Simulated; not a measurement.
## CsBr (Pm-3m): V_Cs, q = 0

One charge state (0) of a vacancy in CsBr (Pm-3m), run in a cell of 54 host atoms with 1 Cs taken out.

Method: plane-wave PAW DFT, PBEsol; relaxation and single points of a defect supercell.

### 1. Set-up

The cell holds 53 atoms: 26 Cs and 27 Br. Its edges and angles: a = 12.728 Å, b = 12.728 Å, c = 12.728 Å, α = 90.0°, β = 90.0°, γ = 90.0°. It derives from CsBr (space group Pm-3m). Nearest the centre at fractional (0.667, 0.667, 0.667): Br28 at 3.67 Å, Br30 at 3.67 Å, Br46 at 3.67 Å, Br34 at 3.67 Å, Br36 at 3.67 Å, Br48 at 3.67 Å, Br52 at 3.67 Å, Br53 at 3.67 Å.

The host's dielectric constants go in as inputs: 2.98 for the electrons alone, 12.13 with the ions, from a response run on this crystal (DFPT, PBEsol) at that run's own cell.

The cell's shortest repeat is 12.7 Å.

The run is spin-polarised, with the moment locked to 1 μB.

### 2. Relaxation, PBEsol

Random displacements of about 0.05 Å break the site symmetry at the start, so that the relaxation can reach a distorted minimum if there is one. Forces are taken at one point at (¼, ¼, ¼). The electron count is odd, so at least one spin is unpaired; this run locks the moment at 1 μB.

File q0_M1.relax/input.yaml:

```yaml
crystal:
  lattice:
    - [12.72793179, 0.0, 0.0]
    - [0.0, 12.72793179, 0.0]
    - [0.0, 0.0, 12.72793179]
  atoms:
    - { symbol: Cs, position: [0.0, 0.0, 0.0] }
    - { symbol: Br, position: [0.16666667, 0.16666667, 0.16666667] }
    - { symbol: Cs, position: [0.0, 0.0, 0.33333333] }
    - { symbol: Br, position: [0.16666667, 0.16666667, 0.5] }
    - { symbol: Cs, position: [0.0, 0.0, 0.66666667] }
    - { symbol: Br, position: [0.16666667, 0.16666667, 0.83333333] }
    - { symbol: Cs, position: [0.0, 0.33333333, 0.0] }
    - { symbol: Br, position: [0.16666667, 0.5, 0.16666667] }
    - { symbol: Cs, position: [0.0, 0.33333333, 0.33333333] }
    - { symbol: Br, position: [0.16666667, 0.5, 0.5] }
    - { symbol: Cs, position: [0.0, 0.33333333, 0.66666667] }
    - { symbol: Br, position: [0.16666667, 0.5, 0.83333333] }
    - { symbol: Cs, position: [0.0, 0.66666667, 0.0] }
    - { symbol: Br, position: [0.16666667, 0.83333333, 0.16666667] }
    - { symbol: Cs, position: [0.0, 0.66666667, 0.33333333] }
    - { symbol: Br, position: [0.16666667, 0.83333333, 0.5] }
    - { symbol: Cs, position: [0.0, 0.66666667, 0.66666667] }
    - { symbol: Br, position: [0.16666667, 0.83333333, 0.83333333] }
    - { symbol: Cs, position: [0.33333333, 0.0, 0.0] }
    - { symbol: Br, position: [0.5, 0.16666667, 0.16666667] }
    - { symbol: Cs, position: [0.33333333, 0.0, 0.33333333] }
    - { symbol: Br, position: [0.5, 0.16666667, 0.5] }
    - { symbol: Cs, position: [0.33333333, 0.0, 0.66666667] }
    - { symbol: Br, position: [0.5, 0.16666667, 0.83333333] }
    - { symbol: Cs, position: [0.33333333, 0.33333333, 0.0] }
    - { symbol: Br, position: [0.5, 0.5, 0.16666667] }
    - { symbol: Cs, position: [0.33333333, 0.33333333, 0.33333333] }
    - { symbol: Br, position: [0.5, 0.5, 0.5] }
    - { symbol: Cs, position: [0.33333333, 0.33333333, 0.66666667] }
    - { symbol: Br, position: [0.5, 0.5, 0.83333333] }
    - { symbol: Cs, position: [0.33333333, 0.66666667, 0.0] }
    - { symbol: Br, position: [0.5, 0.83333333, 0.16666667] }
    - { symbol: Cs, position: [0.33333333, 0.66666667, 0.33333333] }
    - { symbol: Br, position: [0.5, 0.83333333, 0.5] }
    - { symbol: Cs, position: [0.33333333, 0.66666667, 0.66666667] }
    - { symbol: Br, position: [0.5, 0.83333333, 0.83333333] }
    - { symbol: Cs, position: [0.66666667, 0.0, 0.0] }
    - { symbol: Br, position: [0.83333333, 0.16666667, 0.16666667] }
    - { symbol: Cs, position: [0.66666667, 0.0, 0.33333333] }
    - { symbol: Br, position: [0.83333333, 0.16666667, 0.5] }
    - { symbol: Cs, position: [0.66666667, 0.0, 0.66666667] }
    - { symbol: Br, position: [0.83333333, 0.16666667, 0.83333333] }
    - { symbol: Cs, position: [0.66666667, 0.33333333, 0.0] }
    - { symbol: Br, position: [0.83333333, 0.5, 0.16666667] }
    - { symbol: Cs, position: [0.66666667, 0.33333333, 0.33333333] }
    - { symbol: Br, position: [0.83333333, 0.5, 0.5] }
    - { symbol: Cs, position: [0.66666667, 0.33333333, 0.66666667] }
    - { symbol: Br, position: [0.83333333, 0.5, 0.83333333] }
    - { symbol: Cs, position: [0.66666667, 0.66666667, 0.0] }
    - { symbol: Br, position: [0.83333333, 0.83333333, 0.16666667] }
    - { symbol: Cs, position: [0.66666667, 0.66666667, 0.33333333] }
    - { symbol: Br, position: [0.83333333, 0.83333333, 0.5] }
    - { symbol: Br, position: [0.83333333, 0.83333333, 0.83333333] }
  host:
    repeats: [3, 3, 3]
    atoms:
      - { symbol: Cs, position: [0.0, 0.0, 0.0] }
      - { symbol: Br, position: [0.5, 0.5, 0.5] }
basis:
  ecutwfc: 420
  xc_grid: 2
hamiltonian:
  xc: pbesol
  pseudopotentials: { kind: paw, paw: { folder: soft_1 }, xc_functional: pbe }
kpoints:
  mp_grid: { grid: [1, 1, 1], shift: [0.25, 0.25, 0.25] }
magnetization:
  spin_polarized: true
  initial_magnetization: 1
  spin_locking: { lock_magnetization: hard }
scf:
  occupations: { method: fixed }
  max_iter: 100
output:
  forces: true
  charged_corrections:
    epsilon: 2.98
    static_epsilon: 12.13
    defect_position: [0.666667, 0.666667, 0.666667]
relax:
  f_tol: 0.02
  max_steps: 80
  random_displacement: { amplitude: 0.05, seed: 3958 }
checkpoint:
  write: "../q0_M1.relax.run"
  compress: false
  write_wavefunctions: true
  write_every: 100000
```

Command:

```sh
> dft run input.yaml --threads 4 --pin off --max-ram 15073MiB --backend cpu --events-out ev --progress --plain --runs-dir out
```

Numbers of over 12 decimals in the logs are rounded to 6 here.

Output:

```text
[... repeated set-up lines and file paths are left out, and long positions are rounded to six places ...]
Engine: dft, aarch64-unknown-linux-gnu
Pseudopotentials: kind: paw
Pseudopotential: Cs, paw, valence charge 9, recommended cutoff 420 eV (normal), soft_1/Cs.paw
Pseudopotential: Br, paw, valence charge 7, recommended cutoff 420 eV (normal), soft_1/Br.paw
Functional definition: PBEsol
  exchange = pbesol_x
  correlation = pbesol_c
Crystal: 53 atoms, lattice volume = 2061.928 Å³
Basis set: ecut = 420 eV, 40339 PW (Γ), exchange–correlation on 180×180×180 points (8 copies of the dense FFT grid, shifted against one another)
Bands: 265, of which v1, the nominal top of the filled ones, is band 212 counted from 1 (211 counted from 0)
Symmetry: 1 space group operations
k-points: 1
Non-local potential: Cs, projectors of the file, l = 0: 3, l = 1: 2, l = 2: 2, l = 3: 2
Non-local potential: Br, projectors of the file, l = 0: 2, l = 1: 2, l = 2: 2
PAW form: soft (Blöchl's): semilocal exchange-correlation on the pseudo side does not see the compensation charge
PAW frozen core: Cs, regenerated for the run's functional, and the local potential with it (the file was generated under x = pbe(κ = 0.804, μ = 0.219515), c = pbe(β = 0.066725))
PAW frozen core: Br, regenerated for the run's functional, and the local potential with it (the file was generated under x = pbe(κ = 0.804, μ = 0.219515), c = pbe(β = 0.066725))
PAW one-centre angular grid: Cs, 194 points (default); XC on 64 Gauss nodes
PAW one-centre angular grid: Br, 110 points (default); XC on 64 Gauss nodes
Initial density: superposition of atomic densities (chi_scale 0.1, normalization cell, long waves kept (reshape's long-wave potential 0.20 eV rms))
Starting moments: Σ|m| = 1 μB on 53 of 53 sites
Initial wavefunctions: pseudopotential atomic-orbital guess
Functional: x = pbesol(κ = 0.804, μ = 0.123457), c = pbesol(β = 0.046)
SCF iter   1: F=—  HF=-219225.366174 eV  |F-HF|=—  |Δ(HF+E_count)|=         —  Δρ=1.52e-2 (↑1.43e-2 ↓1.52e-2)  dr2=4.03e1  dr2_m=5.28e-2  M=1.000 μB ∫|m|=1.034 μB  β_m=0.30  ethr=3.10e-3  ⟨swp⟩=10.0  Hψ=1566  notcnv=0  defer=102
preconditioner: auto → Resta (q_TF=auto, 2.095 Å⁻¹)  ε∞=3.1  [insulator: Δε(μ)=0.088 eV  Ē_g=10.879 eV  n_scr=340 (ndim 8)  ℏωp=15.8 eV  f_vac=0.009  ε∞_Penn≈3.1]
spin=Collinear: Resta preconditioning applied to the charge; magnetization (m = ρ↑ − ρ↓) channel mixes plain (no charge-response kernel on spin).
SCF iter   2: F=—  HF=-219215.963672 eV  |F-HF|=—  |Δ(HF+E_count)|=    9.40e0  Δρ=9.31e-3 (↑8.31e-3 ↓9.31e-3)  dr2=1.49e1  dr2_m=5.15e-2  M=1.000 μB ∫|m|=1.033 μB  β_m=0.49  ethr=3.10e-3  ⟨swp⟩=6.5  Hψ=1042  notcnv=0  defer=101
[...]
Starting moments: Σ|m| = 1 μB on 53 of 53 sites; this step starts from the density that it was given
[...]
SCF 2 converged in 21 iterations: F = -219210.774463 eV  dr2 = 2.39e-7
relax step   2: F+E_penalty+E_count = -219210.77446302 eV  Δ(F+E_penalty+E_count) = -1.613e-1 eV  max|allowed force component| = 1.348e-1 eV/Å  Δτ_max = 0.0784 Å  (21 SCF iters, dr2 threshold 3.53e-6 eV, accepted)
[...]
Step failed. What follows is not a result of the run: it is the report of the last solve that finished, which converged after 21 SCF iterations.
Magnetization: 1.0000 μB (212.0000 up, 211.0000 down)
Absolute magnetization: 1.0448 μB (∫|ρ↑−ρ↓|, with the PAW one-centre terms)
Spin contamination: 0.0003 ħ² per cell (⟨S²⟩ above its minimum at these occupations)
Per-site moments (μB) at R_I (Å): [(0.00111658, 1.500864), (0.012667, 1.497636), (0.000999359, 1.497636), [... 50 left out ...]
Free energy (F): -219210.774463 eV
Harris-Foulkes:  -219210.774463 eV  (|F-HF|=4.91e-8)
Internal energy: -219210.774463 eV  (E = F + TS)
E sigma→0 (E₀):  -219210.774463 eV
Fermi energy:    2.954187 (↑ 2.925832, ↓ 2.954187) eV
--- Per-component energies (eV) ---
  E_band       = -1513.078717
  E_kinetic    = 7329.370292
  E_local      = -10615.760838  (includes V_loc(G=0)·N_el)
  E_nonlocal   = 2019.121296
  E_hartree    = 3334.067322
  E_xc         = -9919.269406
  E_vxc        = -6554.170938  (∫ρ·V_xc dr)
  E_paw        = -190668.999430  (= ΣΔE_a)
  E_vpaw       = -359.769532  (= ΣTr[D̂ρ^β])
  E_aug_tail   = -0.000125  (compensation charges beyond the density's cutoff)
  E_ewald      = -20695.543154
  E_core_change = 6.239578  (= ΣΔE_core)
  E_smearing   = -0.000000  (= −TS)
  E_closure    = 0.000000  (closes the sum)
  Σ components = -219210.774463   (vs F -219210.774463, Δ=0.00e0)
--- Forces (eV/Å), atoms counted from 1 ---
  atom   1  Cs     0.01258691    -0.01104217    -0.03609156
  atom   2  Br     0.01997357     0.02500429    -0.02517868
  [... 25 atoms left out ...]
  atom  28  Br    -0.06473560    -0.05038899    -0.02818441
  [... 1 atom left out ...]
  atom  30  Br    -0.03050263     0.00937012     0.02591601
  [... 3 atoms left out ...]
  atom  34  Br    -0.00308105     0.02013184    -0.02485874
  atom  35  Cs     0.11416988     0.04310174     0.01003317
  atom  36  Br    -0.06838116     0.01090269     0.00298294
  [... 9 atoms left out ...]
  atom  46  Br     0.02648963    -0.05887992    -0.03819759
  atom  47  Cs     0.01305654     0.11627992    -0.04353525
  atom  48  Br    -0.00800504    -0.05594177     0.04605308
  [... 3 atoms left out ...]
  atom  52  Br     0.03743213     0.00829564    -0.04936422
  atom  53  Br     0.01216991     0.02466346     0.06304332
  max |Σ_I F_I| component: 9.50e-5 eV/Å
--- Band table (eV) ---
  k-point 0 ↑: bands = ["-16.6729", "-16.6479", "-16.6454", "-16.6408", [... 257 left out ...] "9.9953", "10.0081", "10.0225", "10.0256"]
  k-point 0 ↓: bands = ["-16.6724", "-16.6475", "-16.6451", "-16.6405", [... 257 left out ...] "10.0011", "10.0181", "10.0269", "10.0321"]
End of that report.
Error: did not converge after 100 iterations: dr2 = 9.35e-2 (threshold 1.14e-6), under the density mixer `msr1`, which `scf.mixing.algorithm: auto` chose by the deck's other keys (type `scf.mixing.algorithm: msr1` to keep it); [...]
```

Run time: 7.5 min. Hardware: 4 threads of Arm Neoverse V1, shared host; peak memory 4.7 GiB.

No converged result was reached; the numbers in the log don't describe the system.

The program's message: “Error: did not converge after 100 iterations: dr2 = 9.35e-2 (threshold 1.14e-6), under the density mixer `msr1`, which `scf.mixing.algorithm: auto` chose by the deck's other keys (type `scf.mixing.alg …”

### 3. Relaxation

Each atom starts 0.05 Å or so off its site in a random direction: a symmetric start keeps its symmetry, and would miss off-centre moves and Jahn–Teller distortions. Forces are taken at one point at (¼, ¼, ¼). The electron count is odd, so at least one spin is unpaired; this run locks the moment at 1 μB.

Run again with a Fermi–Dirac width of 0.01 eV in place of fixed occupations.

q0_M1.relax_smeared/input.yaml, as its differences from q0_M1.relax/input.yaml of step 2:

```diff
@@ -77,3 +77,3 @@
 scf:
-  occupations: { method: fixed }
+  occupations: { method: fermi_dirac, width: 0.01 }
   max_iter: 100
@@ -90,3 +90,3 @@
 checkpoint:
-  write: "../q0_M1.relax.run"
+  write: "../q0_M1.relax_smeared.run"
   compress: false
```

Output:

```text
[...]
Crystal: 53 atoms, lattice volume = 2061.928 Å³
Basis set: ecut = 420 eV, 40339 PW (Γ), exchange–correlation on 180×180×180 points (8 copies of the dense FFT grid, shifted against one another)
Bands: 265, of which v1, the nominal top of the filled ones, is band 212 counted from 1 (211 counted from 0)
Symmetry: 1 space group operations
k-points: 1
[...]
Starting moments: Σ|m| = 1 μB on 53 of 53 sites
[...]
SCF iter   1: F=—  HF=-219225.399921 eV  |F-HF|=—  |Δ(HF+E_count)|=         —  Δρ=1.52e-2 (↑1.43e-2 ↓1.52e-2)  dr2=4.06e1  dr2_m=5.02e-2  M=1.000 μB ∫|m|=1.033 μB  β_m=0.30  ethr=3.10e-3  ⟨swp⟩=11.0  Hψ=2946  notcnv=0
[...]
SCF iter  22: F=-219210.618224 eV  HF=-219210.618224 eV  |F-HF|=2.58e-7  |Δ(HF+E_count)|=   8.92e-7  Δρ=2.58e-6 (↑1.68e-6 ↓2.58e-6)  dr2=4.28e-7  dr2_m=3.40e-8  M=1.000 μB ∫|m|=1.038 μB  ethr=1.13e-9  ⟨swp⟩=3.0  Hψ=888  notcnv=0
SCF 1 converged in 22 iterations: F = -219210.618224 eV  dr2 = 4.28e-7
[...]
relax step   1: F+E_penalty+E_count = -219210.61822385 eV  Δ(F+E_penalty+E_count) = +0.000e0 eV  max|allowed force component| = 2.423e-1 eV/Å  Δτ_max = 0.0000 Å  (22 SCF iters, dr2 threshold 1.00e-5 eV, accepted)
[... the SCF cycles and remarks between the steps are left out from here to the last step ...]
relax step   2: F+E_penalty+E_count = -219210.78886567 eV  Δ(F+E_penalty+E_count) = -1.706e-1 eV  max|allowed force component| = 1.459e-1 eV/Å  Δτ_max = 0.0797 Å  (15 SCF iters, dr2 threshold 3.67e-6 eV, accepted)
relax step   3: F+E_penalty+E_count = -219210.88818373 eV  Δ(F+E_penalty+E_count) = -9.932e-2 eV  max|allowed force component| = 1.243e-2 eV/Å  Δτ_max = 0.1390 Å  (13 SCF iters, dr2 threshold 1.33e-6 eV, accepted)
[...]
SCF iter   5: F=-219210.888185 eV  HF=-219210.888185 eV  |F-HF|=1.22e-8  |Δ(HF+E_count)|=   1.34e-8  Δρ=4.12e-7 (↑1.52e-7 ↓4.12e-7)  dr2=2.14e-8  dr2_m=6.23e-10  M=1.000 μB ∫|m|=1.021 μB  ethr=2.36e-11  ⟨swp⟩=2.0  Hψ=1349  notcnv=0
SCF 4 converged in 5 iterations: F = -219210.888185 eV  dr2 = 2.14e-8
relax step   4: F+E_penalty+E_count = -219210.88818466 eV  Δ(F+E_penalty+E_count) = -9.283e-7 eV  max|allowed force component| = 1.235e-2 eV/Å  Δτ_max = 0.0000 Å  (5 SCF iters, accepted)
NSCF: frozen V_eff on 1 k-points
the band table was solved once a step of the walk had ended and its energy, with any forces and stress, was formed, with the checks that follow a solve (2594 applications of the Hamiltonian). They found nothing against the state; [...]
SCF converged after 5 iterations
Magnetization: 1.0000 μB (212.0000 up, 211.0000 down)
Absolute magnetization: 1.0144 μB (∫|ρ↑−ρ↓|, with the PAW one-centre terms)
[...]
Per-site moments (μB) at R_I (Å): [(0.000720035, 1.472300), (0.015968, 1.506198), (0.000990177, 1.471590), [... 50 left out ...]
Free energy (F): -219210.888185 eV
[...]
Internal energy: -219210.867593 eV  (E = F + TS)
E sigma→0 (E₀):  -219210.877889 eV
Entropy (-TS):   -0.020591 eV (-0.389 meV/atom)
Fermi energy:    2.962253 (↑ 5.472405, ↓ 2.962253) eV
[...]
--- Forces (eV/Å), atoms counted from 1 ---
  atom   1  Cs    -0.00245178    -0.00319551    -0.00390385
  atom   2  Br     0.00222434     0.00035517    -0.00211447
  [... 25 atoms left out ...]
  atom  28  Br    -0.00919545    -0.00523471    -0.00327912
  [... 1 atom left out ...]
  atom  30  Br    -0.01092413    -0.00780022     0.00178581
  [... 3 atoms left out ...]
  atom  34  Br    -0.01005995     0.00309499    -0.00925616
  atom  35  Cs     0.00202749     0.00227294    -0.00211660
  atom  36  Br    -0.00377807     0.00694693     0.00646864
  [... 9 atoms left out ...]
  atom  46  Br     0.00258078    -0.01056241    -0.00937060
  atom  47  Cs     0.00024681     0.00576399    -0.00561168
  atom  48  Br     0.00555544    -0.00438849     0.00870029
  [... 3 atoms left out ...]
  atom  52  Br     0.00953067     0.00615683    -0.00457548
  atom  53  Br     0.00450791     0.00554261     0.00845409
  max |Σ_I F_I| component: 2.54e-5 eV/Å
--- Band table (eV) ---
[...]
--- Relaxed structure (4 steps of the walk, 4 accepted, 0 SCFs on fresh bases) ---
  F+E_penalty+E_count = -219210.88818466 eV   max|allowed force component| = 1.235e-2 eV/Å
  atoms:
    - { symbol: Cs, position: [0.000430, 0.001306, 0.000984] }
    - { symbol: Br, position: [0.166171, 0.167195, 0.166848] }
    [... 25 atoms left out ...]
    - { symbol: Br, position: [0.494384, 0.494755, 0.494329] }
    [... 1 atom left out ...]
    - { symbol: Br, position: [0.494113, 0.494531, 0.839554] }
    [... 3 atoms left out ...]
    - { symbol: Br, position: [0.493951, 0.839709, 0.494274] }
    - { symbol: Cs, position: [0.348025, 0.666860, 0.666832] }
    - { symbol: Br, position: [0.493747, 0.839658, 0.839395] }
    [... 9 atoms left out ...]
    - { symbol: Br, position: [0.838943, 0.494921, 0.494333] }
    - { symbol: Cs, position: [0.666405, 0.348139, 0.667013] }
    - { symbol: Br, position: [0.838977, 0.494671, 0.839282] }
    [... 3 atoms left out ...]
    - { symbol: Br, position: [0.838597, 0.839803, 0.494246] }
    - { symbol: Br, position: [0.838681, 0.839403, 0.838929] }
```

The job ended after 5.3 min (4 threads; peak memory 5.3 GiB).

Step by step:

| step | energy less that of the first step (eV) | largest force component (eV/Å) |
| --- | --- | --- |
| 1 | 0.0000 | 0.2423 |
| 2 | -0.1706 | 0.1459 |
| 3 | -0.2700 | 0.0124 |
| 4 | -0.2700 | 0.0123 |

The atoms that moved most (Å, from the sites as typed, ahead of the random displacement, the mean shift of all atoms taken out):

```
atom      dx      dy      dz  length
Cs35   0.191  -0.004   0.001   0.192
Cs47   0.001   0.182   0.003   0.182
Cs49   0.001  -0.001  -0.179   0.179
Cs41  -0.004  -0.179   0.002   0.179
Cs17  -0.176   0.001   0.002   0.176
Cs51  -0.002   0.002   0.173   0.173
Br36  -0.075   0.074   0.076   0.130
Br48   0.076  -0.074   0.075   0.130
```

The largest force component ends at 0.0123 eV/Å, within the tolerance of 0.02 eV/Å. The energy fell by 0.27 eV, counted from the randomly displaced start.

The atoms nearest to the centre after the run:

```
atom  distance (Å)
Br46         3.794
Br28         3.796
Br48         3.799
Br53         3.799
Br52         3.803
Br30         3.803
Br34         3.808
Br36         3.811
```

(Part 1 of 2 ends here.)

[Logs are printed without paths, hosts, clocks, repeated set-up lines and the standing remarks that a program may print on its own settings, such as how far it seeks lower states.]

[Hosts, paths, dates, database ids (printed as entryN), source tags and the programs' standing remarks are cut or masked in the printed files.]

[A defect's name tells the site on which it was built; relaxed atoms can leave that site.]

[For some hosts the program warned that the k-mesh of the response run may be too coarse for force constants and the static dielectric constant; such warnings are not shown here.]
